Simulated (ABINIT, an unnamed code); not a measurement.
**HfO2 (Fm-3m): elastic constants by linear response**

How stiff is HfO2 (Fm-3m), and how do its ions respond?

Method: DFT LDA, scalar-relativistic, plane waves, PseudoDojo norm-conserving pseudopotentials, in ABINIT 10.8.3.

This is a report of a sequence of runs, with most program output left out.

### 1. The structure

It takes space group Fm-3m (No. 225, cubic). Conventional cell: a = 4.962 Å, b = 4.962 Å, c = 4.962 Å, α = 90.00°, β = 90.00°, γ = 90.00°. Nearest to Hf lie 8 O at 2.15 Å. Nearest to O lie 4 Hf at 2.15 Å. Farther neighbours and most contacts between anions are not listed.

Coordinates:

```cif
data_structure
_symmetry_space_group_name_H-M 'P 1'
_symmetry_Int_Tables_number 1
_cell_length_a 3.5087
_cell_length_b 3.5087
_cell_length_c 3.5087
_cell_angle_alpha 60.000
_cell_angle_beta 60.000
_cell_angle_gamma 60.000
_cell_volume 30.54
loop_
_atom_site_label
_atom_site_type_symbol
_atom_site_fract_x
_atom_site_fract_y
_atom_site_fract_z
_atom_site_occupancy
Hf1 Hf 0.00000 0.00000 0.00000 1
O2 O 0.75000 0.75000 0.75000 1
O3 O 0.25000 0.25000 0.25000 1
```

### 2. Relaxation

The harmonic expansion needs vanishing forces, and a free crystal bears no stress, so cell and atoms are brought to rest. Stress is more sensitive to the basis than forces are: the last 3 Ha under the cutoff are smoothed with ecutsm.

The starting cell comes from a relaxation made beforehand in the unnamed code (LDA, PseudoDojo NC).

relax.abi reads:

```
# relaxation
ionmov 2
optcell 2
dilatmx 1.08
ntime 40
tolmxf 1.0d-05
tolvrs 1.0d-14
prtwf 0
prtden 0
chksymtnons 0

# basis, mesh and filling
ecut 44.0
ecutsm 3.0
ngkpt 8 8 8
nshiftk 1
shiftk 0.0 0.0 0.0
istwfk *1
occopt 1
nband 12
nstep 100
diemac 9.0
prtebands 0
prtgsr 0
useylm 1

# cell and atoms
acell 6.63043516 6.63043516 6.63043516
rprim 
    -0.7071067812 0.0 0.7071067812
    0.0 0.7071067812 0.7071067812
    -0.7071067812 0.7071067812 0.0
ntypat 2
znucl 72 8
natom 3
typat 1 2 2
xred 
    0.0 0.0 0.0
    0.75 0.75 0.75
    0.25 0.25 0.25
pp_dirpath "./pseudo"
pseudos "Hf.upf, O.upf"
```

Run with:

```sh
> OMP_NUM_THREADS=1 mpirun -n 4 abinit relax.abi > relax.log
```

Little changed from the start: no atom moved by 0.005 Å and no cell edge by 0.1 %.

Read from the output:

```yaml
volume_per_atom: 10.18 Å³
pressure: 0.002881 GPa
```

### 3. Self-consistent run for the response

The response is built on these wavefunctions, so the potential is converged far more tightly than an energy would need. The mesh is shifted off Γ, since shifted meshes converge sums over the zone faster. ecutsm smooths the kinetic energy at the cutoff, which the strain response needs since the basis changes with the cell.

gs.abi reads:

```
# ground state
tolvrs 1.0d-16
prtden 1
prtwf 1

# basis, mesh and filling
ecut 44.0
ecutsm 3.0
ngkpt 6 6 6
nshiftk 4
shiftk 
    0.5 0.5 0.5
    0.5 0.0 0.0
    0.0 0.5 0.0
    0.0 0.0 0.5
istwfk *1
occopt 1
nband 12
nstep 100
diemac 9.0
prtebands 0
prtgsr 0
useylm 1

# cell and atoms
acell 6.63043516 6.63043516 6.63043516
rprim 
    -0.7071067812 0.0 0.7071067812
    0.0 0.7071067812 0.7071067812
    -0.7071067812 0.7071067812 0.0
ntypat 2
znucl 72 8
natom 3
typat 1 2 2
xred 
    0.0 0.0 0.0
    0.75 0.75 0.75
    0.25 0.25 0.25
pp_dirpath "./pseudo"
pseudos "Hf.upf, O.upf"
```

Run with:

```sh
> OMP_NUM_THREADS=1 mpirun -n 4 abinit gs.abi > gs.log
```

This step gave:

```yaml
pressure: 0.002680 GPa
```

The cell stands at 0.0027 GPa, close enough for phonons.

### 4. The gap at rest

Empty bands on the ground state's density check that the gap assumed so far is there in this cell.

gap.abi reads:

```
# empty bands on the ground state's density
iscf -2
getden_filepath "gso_DEN"
tolwfr 1.0d-12
nbdbuf 2
prtwf 0

# basis, mesh and filling
ecut 44.0
ecutsm 3.0
ngkpt 8 8 8
nshiftk 1
shiftk 0.0 0.0 0.0
istwfk *1
occopt 1
nband 16
nstep 100
diemac 9.0
prtebands 0
prtgsr 0
useylm 1

# cell and atoms
acell 6.63043516 6.63043516 6.63043516
rprim 
    -0.7071067812 0.0 0.7071067812
    0.0 0.7071067812 0.7071067812
    -0.7071067812 0.7071067812 0.0
ntypat 2
znucl 72 8
natom 3
typat 1 2 2
xred 
    0.0 0.0 0.0
    0.75 0.75 0.75
    0.25 0.25 0.25
pp_dirpath "./pseudo"
pseudos "Hf.upf, O.upf"
```

Run with:

```sh
> OMP_NUM_THREADS=1 mpirun -n 4 abinit gap.abi > gap.log
```

This step gave:

```
gap on the k-mesh : 3.797 eV
```

In this cell the gap on the mesh is 3.8 eV, direct, so fixed occupations hold.

### 5. Zone-centre response

The derivative of the wavefunctions by k comes first, since the response to a field is built on it; then the field and the displacements that symmetry doesn't supply are solved at q = 0. Strain perturbations add the elastic tensor; with an inversion centre the piezoelectric one vanishes.

It reads the wavefunctions written in step 3.

dfpt_gamma.abi reads:

```
ndtset 2

# common to the responses
getwfk_filepath "gso_WFK"
kptopt 2
nqpt 1
qpt 0.0 0.0 0.0
asr 0
chneut 0

# d/dk
rfelfd1 2
rfdir1 1 1 1
iscf1 -3
tolwfr1 1.0d-20

# displacements, field, strain
rfphon2 1
rfatpol2 1 3
rfdir2 1 1 1
rfelfd2 3
getddk2 1
rfstrs2 3
tolvrs2 1.0d-10
prtwf2 0

# basis, mesh and filling
ecut 44.0
ecutsm 3.0
ngkpt 6 6 6
nshiftk 4
shiftk 
    0.5 0.5 0.5
    0.5 0.0 0.0
    0.0 0.5 0.0
    0.0 0.0 0.5
istwfk *1
occopt 1
nband 12
nstep 100
diemac 9.0
prtebands 0
prtgsr 0
useylm 1

# cell and atoms
acell 6.63043516 6.63043516 6.63043516
rprim 
    -0.7071067812 0.0 0.7071067812
    0.0 0.7071067812 0.7071067812
    -0.7071067812 0.7071067812 0.0
ntypat 2
znucl 72 8
natom 3
typat 1 2 2
xred 
    0.0 0.0 0.0
    0.75 0.75 0.75
    0.25 0.25 0.25
pp_dirpath "./pseudo"
pseudos "Hf.upf, O.upf"
```

Run with:

```sh
> OMP_NUM_THREADS=1 mpirun -n 4 abinit dfpt_gamma.abi > dfpt_gamma.log
```

This step gave:

- miss of the charge sum rule: 6.49e-4 e
- largest acoustic frequency at the zone centre before the sum rule: 2.12 cm⁻¹
- highest optical zone-centre mode (no LO-TO term): 611.5 cm⁻¹
- lowest optical zone-centre mode: 258.7 cm⁻¹
- mean high-frequency dielectric constant: 5.226
- largest Born charge in size (third of the trace): 5.545 e

Born charge (rows field, columns displacement), before the sum rule (e), principal values of the symmetric part by kind of site:

| atom | atoms with these values | low | middle | high | mean |
| --- | --- | --- | --- | --- | --- |
| Hf1 | 1 | 5.55 | 5.55 | 5.55 | 5.55 |
| O2 | 2 | -2.77 | -2.77 | -2.77 | -2.77 |

In full for O2:

```
-2.77  0.00  0.00
 0.00 -2.77  0.00
 0.00  0.00 -2.77
```

High-frequency dielectric tensor:

```
5.23 0.00 0.00
0.00 5.23 0.00
0.00 0.00 5.23
```

The acoustic modes at Γ come out as far as 2.1 cm⁻¹ from zero, where they should vanish, a small numerical error; the Born charges miss their sum rule by 6.5e-4 e, which is good.

### 6. Zone-centre analysis

anaddb reads the merged derivatives, imposes the acoustic sum rule and charge neutrality, and adds the LO-TO term along chosen directions. Relaxed-ion constants follow from the clamped ones, the internal strain and the force constants.

anaddb.abi reads:

```
ddb_filepath "gamma_DDB"
output_file "anaddb.abo"
outdata_prefix "anaddb"
asr 1
chneut 1
enunit 2
eivec 1
nph1l 1
qph1l 0.0 0.0 0.0 1.0
dieflag 3
nph2l 3
qph2l 
    1.0 0.0 0.0 0.0
    0.0 0.0 1.0 0.0
    1.0 1.0 1.0 0.0
elaflag 3
instrflag 1
```

mrgddb.in reads:

```
gamma_DDB
merged
2
dfpt_gammao_DS2_DDB
gso_DDB
```

Run with:

```sh
> mrgddb < mrgddb.in > mrgddb.log
> OMP_NUM_THREADS=1 anaddb anaddb.abi > anaddb.log
```

Numbers from this step:

- mean static dielectric constant: 32.51
- highest mode moved by the LO-TO term: 645.2 cm⁻¹

No LO-TO term; unit eigenvectors of the mass-weighted matrix, from anaddb's displacements. Modes at Γ, with each element's share of the kinetic energy:

| mode | frequency (cm⁻¹) | symmetry | Hf % | O % |
| --- | --- | --- | --- | --- |
| 1 | 0.0 | acoustic | 85 | 15 |
| 2 | 0.0 | acoustic | 85 | 15 |
| 3 | 0.0 | acoustic | 85 | 15 |
| 4 | 258.7 | T1u | 15 | 85 |
| 5 | 258.7 | T1u | 15 | 85 |
| 6 | 258.7 | T1u | 15 | 85 |
| 7 | 611.5 | T2g | 0 | 100 |
| 8 | 611.5 | T2g | 0 | 100 |
| 9 | 611.5 | T2g | 0 | 100 |

Displacements in mode 6 (258.7 cm⁻¹), the largest set to 1:
```
Hf1  0.18  0.00  0.00
O2  -1.00  0.00  0.00
O3  -1.00  0.00  0.00
```

Displacements in mode 9 (611.5 cm⁻¹), the largest set to 1:
```
Hf1  0.00  0.00  0.00
O2   1.00  0.00  0.00
O3  -1.00  0.00  0.00
```

Trace of the oscillator strength, degenerate modes summed. Infrared lines, with heights relative to the strongest:

| position (cm⁻¹) | lines merged | IR intensity, relative |
| --- | --- | --- |
| 259 | 3 | 100 |
| 612 | 3 | 0.0 |

Static dielectric tensor (ions relaxed, fixed cell):

```
32.51  0.00  0.00
 0.00 32.51  0.00
 0.00  0.00 32.51
```

C, clamped ions (GPa):

```
636.0 121.1 121.1   0.0   0.0   0.0
121.1 636.0 121.1   0.0   0.0   0.0
121.1 121.1 636.0   0.0   0.0   0.0
  0.0   0.0   0.0 118.4   0.0   0.0
  0.0   0.0   0.0   0.0 118.4   0.0
  0.0   0.0   0.0   0.0   0.0 118.4
```

C, relaxed ions (GPa):

```
636.0 121.1 121.1   0.0   0.0   0.0
121.1 636.0 121.1   0.0   0.0   0.0
121.1 121.1 636.0   0.0   0.0   0.0
  0.0   0.0   0.0  80.8   0.0   0.0
  0.0   0.0   0.0   0.0  80.8   0.0
  0.0   0.0   0.0   0.0   0.0  80.8
```

The rule moves no optical mode by more than 0.1 cm⁻¹.

### 7. Sum rules set otherwise (asr 0)

Without the rule the raw error of the acoustic modes shows.

Edit anaddb.abi of step 6 so:

```diff
@@ -3,4 +3,4 @@
 outdata_prefix "anaddb"
-asr 1
-chneut 1
+asr 0
+chneut 0
 enunit 2
```

mrgddb.in is that of step 6.

Numbers from this step:

- mean static dielectric constant: 32.49

Zone-centre frequencies as printed; negative means imaginary. Modes:

| mode | frequency (cm⁻¹) |
| --- | --- |
| 1 | 2.12 |
| 2 | 2.12 |
| 3 | 2.12 |
| 4 | 258.7 |
| 5 | 258.7 |
| 6 | 258.7 |
| 7 | 611.5 |
| 8 | 611.5 |
| 9 | 611.5 |

### 8. Finite strains in the unnamed code

Finite strains of the cell give the same constants by another road.

This step: DFT LDA, scalar-relativistic, plane waves, PseudoDojo norm-conserving pseudopotentials (unnamed code).

input.yaml reads:

```yaml
crystal:
  lattice:
    - [-2.4810080164, 0.0, 2.4810080164]
    - [0.0, 2.4810080164, 2.4810080164]
    - [-2.4810080164, 2.4810080164, 0.0]
  atoms:
    - { symbol: Hf, position: [0.0, 0.0, 0.0] }
    - { symbol: O, position: [0.75, 0.75, 0.75] }
    - { symbol: O, position: [0.25, 0.25, 0.25] }
kpoints:
  mp_grid: { grid: [8, 8, 8] }
hamiltonian:
  xc: lda
  pseudopotentials: { kind: nc, accuracy: standard }
scf:
  occupations: { method: fixed }
output:
  forces: true
  stress: true
  eigenvalues: true
basis:
  ecutwfc: 1197.301
elastic:
  mode: relaxed_ion
```

Run with:

```sh
> dft run input.yaml --threads 4 --pin off --max-ram 8192MiB --backend cpu --events-out ev --progress --plain --runs-dir out
```

The job ended after 35 s (4 threads; peak memory 0.51 GiB; 2.2 min of CPU time).

Numbers from this step:

- pressure: 0.002672 GPa

The Voigt bulk modulus by finite strains is 292.7 GPa.

### 9. Side by side

The two runs side by side. Further quantities:

| quantity | ABINIT | unnamed code |
| --- | --- | --- |
| C11 (GPa) | 636 | 636 |
| C12 (GPa) | 121.1 | 121.1 |
| C13 (GPa) | 121.1 | 121.1 |
| C22 (GPa) | 636 | 636 |
| C23 (GPa) | 121.1 | 121.1 |
| C33 (GPa) | 636 | 636 |
| C44 (GPa) | 80.77 | 80.76 |
| C55 (GPa) | 80.77 | 80.76 |
| C66 (GPa) | 80.77 | 80.76 |

### 10. Outcome

| Property | Result |
| --- | --- |
| space group after relaxation | Fm-3m |
| volume per atom | 10.2 Å³ |
| highest optical zone-centre mode (no LO-TO term) | 611.5 cm⁻¹ |
| lowest optical zone-centre mode | 258.7 cm⁻¹ |
| highest mode moved by the LO-TO term | 645.2 cm⁻¹ |
| mean high-frequency dielectric constant | 5.23 |
| largest Born charge in size (third of the trace) | 5.55 e |
| mean static dielectric constant | 32.5 |
| C11, C33, C44, C12 (relaxed ions) | 636.0, 636.0, 80.77, 121.1 GPa |
| imaginary optical modes at the zone centre (no q mesh in this session) | none |

In words: HfO2 (Fm-3m) has a bulk modulus of 292.7 GPa (Voigt mean, relaxed ions). With an inversion centre the piezoelectric tensor vanishes by symmetry. At the LDA level the optical modes of HfO2 (Fm-3m) at the zone centre (no LO-TO term) run from 259 to 611 cm⁻¹. Along the directions run, the highest mode that the macroscopic field moves lies at 645 cm⁻¹. Lattice motion raises the mean dielectric constant from 5.226 to 32.51. Letting the ions relax under strain lowers the stiffness by up to 38 GPa. Strain response and finite strains agree within 0.0 % of the largest constant. The Born charge of Hf is 5.545 e against a formal charge of +4: displacements drive charge along the bonds, a mark of mixed ionic and covalent bonding and of large LO-TO splittings. These are harmonic frequencies at zero temperature: anharmonic shifts and linewidths and thermal expansion are left out. Spin-orbit coupling is left out, which can matter for the heavy elements here.

[Host names and launcher messages were left out of these logs when they were recorded.]

[Logs are printed without paths, hosts, clocks, repeated set-up lines and the standing remarks that a program may print on its own settings, such as how far it seeks lower states.]

[Hosts, paths, dates, database ids (printed as entryN), source tags and the programs' standing remarks are cut or masked in the printed files.]
